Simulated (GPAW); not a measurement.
**Energy-loss spectra of AlN at finite momentum**

What would EELS show for AlN at finite q? The cell comes from an older database entry, whose edges can differ from later determinations, mostly by under a per cent.

Calculated with GPAW 26.7.0; DFT, PBE, plane-wave PAW (GPAW data sets), scalar-relativistic, RPA, finite momentum transfer.

The database entry behind the starting cell differs from later determinations by our own check (inner coordinate u about 0.002 short), so it need not match the best structure at ambient conditions.

### Step 1. The starting structure

It takes space group P6_3mc (No. 186, hexagonal). Conventional cell: a = 3.113 Å, b = 3.113 Å, c = 4.981 Å, α = 90.00°, β = 90.00°, γ = 120.00°. Nearest to Al lie 4 N at 1.89 Å. Nearest to N lie 4 Al at 1.89 Å. Farther neighbours and most contacts between anions are not listed.

Structure file:

```cif
data_structure
_symmetry_space_group_name_H-M 'P 1'
_symmetry_Int_Tables_number 1
_cell_length_a 3.1130
_cell_length_b 3.1130
_cell_length_c 4.9810
_cell_angle_alpha 90.000
_cell_angle_beta 90.000
_cell_angle_gamma 120.000
_cell_volume 41.80
loop_
_atom_site_label
_atom_site_type_symbol
_atom_site_fract_x
_atom_site_fract_y
_atom_site_fract_z
_atom_site_occupancy
Al1 Al 0.66667 0.33333 0.50000 1
Al2 Al 0.33333 0.66667 0.00000 1
N3 N 0.66667 0.33333 0.88000 1
N4 N 0.33333 0.66667 0.38000 1
```

### Step 2. Ground state

The self-consistent density comes first; it also tells whether there is a gap, which decides the occupations and the need for a Drude term.

This step: DFT, PBE, plane-wave PAW (GPAW data sets), scalar-relativistic, ground state (GPAW 26.7.0).

The input, gs.py:

```python
from ase import Atoms
from ase.dft.bandgap import bandgap
from gpaw import GPAW, PW, FermiDirac

atoms = Atoms(['Al', 'Al', 'N', 'N'],
              cell=[[3.113000000011, 0.000000000000, 0.000000000000],
                    [-1.556500000006, 2.695937081990, 0.000000000000],
                    [0.000000000000, 0.000000000000, 4.981000000000]],
              scaled_positions=[[0.666666666667, 0.333333333333, 0.500000000000],
                                [0.333333333333, 0.666666666667, 0.000000000000],
                                [0.666666666667, 0.333333333333, 0.880000000000],
                                [0.333333333333, 0.666666666667, 0.380000000000]],
              pbc=[True, True, True])
atoms.calc = GPAW(mode=PW(500), xc='PBE', kpts={'size': (8, 8, 5), 'gamma': True},
                  occupations=FermiDirac(0.05), maxiter=150, txt='gs.txt')
print('energy (eV)', atoms.get_potential_energy())
print('Fermi level (eV)', atoms.calc.get_fermi_level())
print('valence electrons', atoms.calc.get_number_of_electrons())
print('gap (eV)', bandgap(atoms.calc, output=None)[0])
print('direct gap (eV)', bandgap(atoms.calc, direct=True, output=None)[0])
atoms.calc.write('gs.gpw')
```

Run with:

```sh
$ OMP_NUM_THREADS=1 python gs.py
```

Numbers of over 12 decimals in the logs are rounded to 6 here.

Output:

```text
__  _  _
 | _ |_)|_||  |
 |__||  | ||/\| - 26.7.0

Versions:
  Python: 3.12.14
  ASE:    3.29.0
  Numpy:  2.5.5
  Scipy:  1.18.1
  Libxc:  7.0.0

Input parameters:
  mode=PW(ecut=500.0),
  kpts=MonkhorstPack(size=(8, 8, 5), gamma=True),
  maxiter=150,
  occupations=Occupations(name='fermi-dirac', width=0.05, fixmagmom=False),
  xc=XC(name='PBE')

Diagonalizing LCAO Hamiltonian
Converting LCAO to pw mode

           N

[...]
|          1 |        -6.970 |     2.000 |
|          2 |         0.162 |     2.000 |
[...]
|         12 |        17.302 |     0.000 |
|         13 |        19.295 |     0.000 |

Gap: 4.135 eV
Transition (v -> c):
  (s=0, k=0, n=7, [0.00, 0.00, 0.00]) -> (s=0, k=0, n=8, [0.00, 0.00, 0.00])
No difference between direct/indirect transitions

--- standard output ---
energy (eV) -28.521904
Fermi level (eV) 7.090323
valence electrons 16.0
gap (eV) 4.135038
direct gap (eV) 4.135038
[key lines of the parts left out:]
Converged in 8 steps
Free energy:     -28.521904
dipole moment: (0.000002, -0.000002, -6.805620)  # |e|*Ang
```

Wall time 9.9 s (1 thread of Arm Neoverse V2, shared host); peak memory 0.15 GiB.

Numbers from this step:

- energy: -28.52 eV
- Fermi energy: 7.090 eV
- gap on the k-mesh: 4.135 eV
- direct gap on the mesh: 4.135 eV
- electrons: 16

There is a gap, 4.14 eV on this mesh (points off the mesh can give less).

### Step 3. Bands for the response

At the fixed density, many empty bands are solved on the mesh of the response, since the spectrum sums over them.

This step: DFT, PBE, plane-wave PAW (GPAW data sets), scalar-relativistic, bands at fixed density (GPAW 26.7.0).

The input, nscf.py:

```python
from ase.dft.bandgap import bandgap
from gpaw import GPAW, FermiDirac

calc = GPAW('gs.gpw').fixed_density(kpts={'size': (12, 12, 7), 'gamma': True}, nbands=36, convergence={'bands': 30},
                                    occupations=FermiDirac(0.001), txt='nscf.txt')
print('gap (eV)', bandgap(calc, output=None)[0])
print('direct gap (eV)', bandgap(calc, direct=True, output=None)[0])
print('top band over the Fermi level (eV)', min(calc.get_eigenvalues(kpt=k)[29] for k in range(len(calc.get_ibz_k_points()))) - calc.get_fermi_level())
calc.write('full.gpw', mode='all')
```

Run with:

```sh
$ OMP_NUM_THREADS=1 python nscf.py
```

Output:

```text
Diagonalizing LCAO Hamiltonian
Converting LCAO to pw mode
convergence criteria:
- Maximum integral of absolute [eigenst]ate change: 4e-08 eV^2 / valence electron
maximum number of iterations: 150

SCF iterations
|iter     |      energy | eigst |  dens |
|iter:   1||             | +3.06 |       |
|iter:   2||             | +1.47 |       |
|iter:   3||             | +0.12 |       |
[...]
|iter:   9||             | -6.30 |       |
|iter:  10||             | -7.00 |       |
|iter:  11||             | -7.51c|       |
SCF steps: 11
  __  _  _
 | _ |_)|_||  |
 |__||  | ||/\| - 26.7.0

Versions:
  Python: 3.12.14
  ASE:    3.29.0
  Numpy:  2.5.5
  Scipy:  1.18.1
  Libxc:  7.0.0

Input parameters:
  mode=PW(ecut=500.0),
  convergence={'bands': 30},
  gpts=array([18, 18, 27]),
  kpts=MonkhorstPack(size=(12, 12, 7), gamma=True),
  maxiter=150,
  nbands=36,
  occupations=Occupations(name='fermi-dirac', width=0.001, fixmagmom=False),
  parallel={},
  xc=XC(name='PBE')

--- standard output ---
gap (eV) 4.135038
direct gap (eV) 4.135038
top band over the Fermi level (eV) 27.614881
```

Elapsed: 78 s, on 1 thread; peak memory 0.24 GiB.

### Step 4. Loss at finite momentum

The inverse dielectric function at finite momentum is what electrons and inelastic X-rays measure.

This step: DFT, PBE, plane-wave PAW (GPAW data sets), scalar-relativistic, RPA, finite momentum transfer (GPAW 26.7.0).

The input, eels.py:

```python
import numpy as np
from gpaw.response.df import DielectricFunction

df = DielectricFunction('full.gpw', frequencies={'type': 'nonlinear', 'domega0': 0.03, 'omega2': 8},
                        ecut=60,
                        eta=0.2,
                        nbands=30,
                        txt='df.txt')
for i, q_c in enumerate([[0.0833333333, 0.0000000000, 0.0000000000], [0.2500000000, 0.0000000000, 0.0000000000], [0.5000000000, 0.0000000000, 0.0000000000]]):
    df.get_eels_spectrum(xc='RPA', q_c=np.array(q_c), filename=f'eels_{i}.csv')
```

Run with:

```sh
$ OMP_NUM_THREADS=1 python eels.py
```

Output:

```text
Using integrator: PointIntegrator
NonLinearFrequencyDescriptor(from 0.000 to 47.611 eV, 459 points)
Nonperiodic BCs:  [False False False]
Using integrator: PointIntegrator
NonLinearFrequencyDescriptor(from 0.000 to 47.611 eV, 459 points)
Nonperiodic BCs:  [False False False]

Calculating chi0 body with:
    Ground state adapter containing:
    Number of spins: 1
    Number of kpoints: 1008
    Number of irreducible kpoints: 112
    Number of completely occupied states: 8
    Number of partially occupied states: 8

    Linear response parametrization:
    q_c: [0.0833333333, 0.0, 0.0]
    Number of frequency points: 459
    Planewave cutoff: 60.0
    Number of bands: 30
    Number of planewaves: 39
    Broadening (eta): 0.2

Integrating chi0 body.

Symmetries of q_c:
    Direct symmetries (Uq -> q): 2
    Indirect symmetries (TUq -> q): 0
In total 2 allowed symmetries.

546 groups of equivalent kpoints. 45.833333% reduction.

Integral kind: spectral function
```

The job ended after 44 s (1 thread; peak memory 0.24 GiB).

Read-outs, printed or worked out from the files:

| Property | Result |
| --- | --- |
| centre of weight of the strongest loss peak in the window | 21.61 eV |

The momentum lies along (0.87, 0.50, 0.00); shown as far as the bands summed reach, 27 eV. Table of loss function −Im 1/ε(q,E) by energy loss; read off at these points:

```
energy loss (eV)  q = 0.19 Å⁻¹  q = 0.58 Å⁻¹  q = 1.17 Å⁻¹
             0.0             0             0             0
             0.5        4.8e-4        4.2e-4        3.1e-4
             1.0        9.8e-4        8.5e-4        6.3e-4
             1.5       0.00151       0.00129        9.7e-4
             2.0       0.00208       0.00177       0.00132
             2.5       0.00272       0.00230       0.00171
             3.0       0.00349       0.00289       0.00214
             3.5       0.00450       0.00360       0.00266
             4.0       0.00617       0.00451       0.00330
             4.5        0.0116       0.00588       0.00421
             5.0        0.0236       0.00931       0.00583
             5.5        0.0264        0.0149        0.0117
             6.0        0.0398        0.0297        0.0252
             6.5        0.0573        0.0525        0.0359
             7.0        0.0808        0.0814        0.0511
             7.5        0.0942         0.101        0.0565
             8.0         0.117         0.115        0.0713
             8.5         0.162         0.112        0.0726
             9.0         0.188         0.128        0.0758
             9.5         0.214         0.147        0.0827
            10.0         0.229         0.164         0.103
            10.5         0.230         0.180         0.146
            11.0         0.235         0.215         0.177
            11.5         0.264         0.249         0.178
            12.0         0.244         0.253         0.190
            12.5         0.240         0.242         0.238
            13.0         0.237         0.241         0.255
            13.5         0.263         0.250         0.261
            14.0         0.282         0.275         0.265
            14.5         0.302         0.296         0.326
            15.0         0.310         0.341         0.402
            15.5         0.371         0.387         0.467
            16.0         0.432         0.492         0.467
            16.5         0.489         0.527         0.479
            17.0         0.515         0.559         0.503
            17.5         0.568         0.591         0.537
            18.0         0.708         0.716         0.608
            18.5         0.917         0.860         0.684
            19.0          1.23          1.08         0.679
            19.5          1.51          1.30         0.670
            20.0          1.85          1.53         0.696
            20.5          2.25          1.62         0.788
            21.0          2.59          1.88         0.912
            21.5          2.83          2.01          1.03
            22.0          2.62          1.95         0.976
            22.5          2.43          1.94         0.969
            23.0          2.02          1.94          1.00
            23.5          1.62          1.54         0.924
            24.0          1.47          1.39         0.814
            24.5          1.30          1.23         0.735
            25.0          1.16          1.17         0.780
            25.5          1.12          1.10         0.779
            26.0          1.02          1.06         0.817
            26.5         0.904         0.964         0.857
            27.0         0.888         0.952         0.884
```

The loss function −Im 1/ε(q,E) (q = 0.19 Å⁻¹) has its highest peak at 21.5 eV.

### Step 5. What came out

| Property | Result |
| --- | --- |
| centre of weight of the strongest loss peak in the window (loss at finite momentum, q = 0.19 per Å) | 21.6 eV |

**Reading.** At q = 0.19 Å⁻¹ the loss function has distinct maxima near 21.5 eV. Heights and fine structure depend on the k-mesh and the broadening typed. The window ends at 27 eV, and stronger loss can lie above it. Excitons are missing, and the PBE gap sets the onset of loss too low as a rule. Besides steps told in other documents, this task had 1 run with a known fault of program or setting; those not told in a step above aren't shown.

[Machine, clock and banner lines and Python warnings are left out of the logs.]

[Logs are printed without paths, hosts, clocks, repeated set-up lines and the standing remarks that a program may print on its own settings, such as how far it seeks lower states.]

[Hosts, paths, dates, database ids (printed as entryN), source tags and the programs' standing remarks are cut or masked in the printed files.]
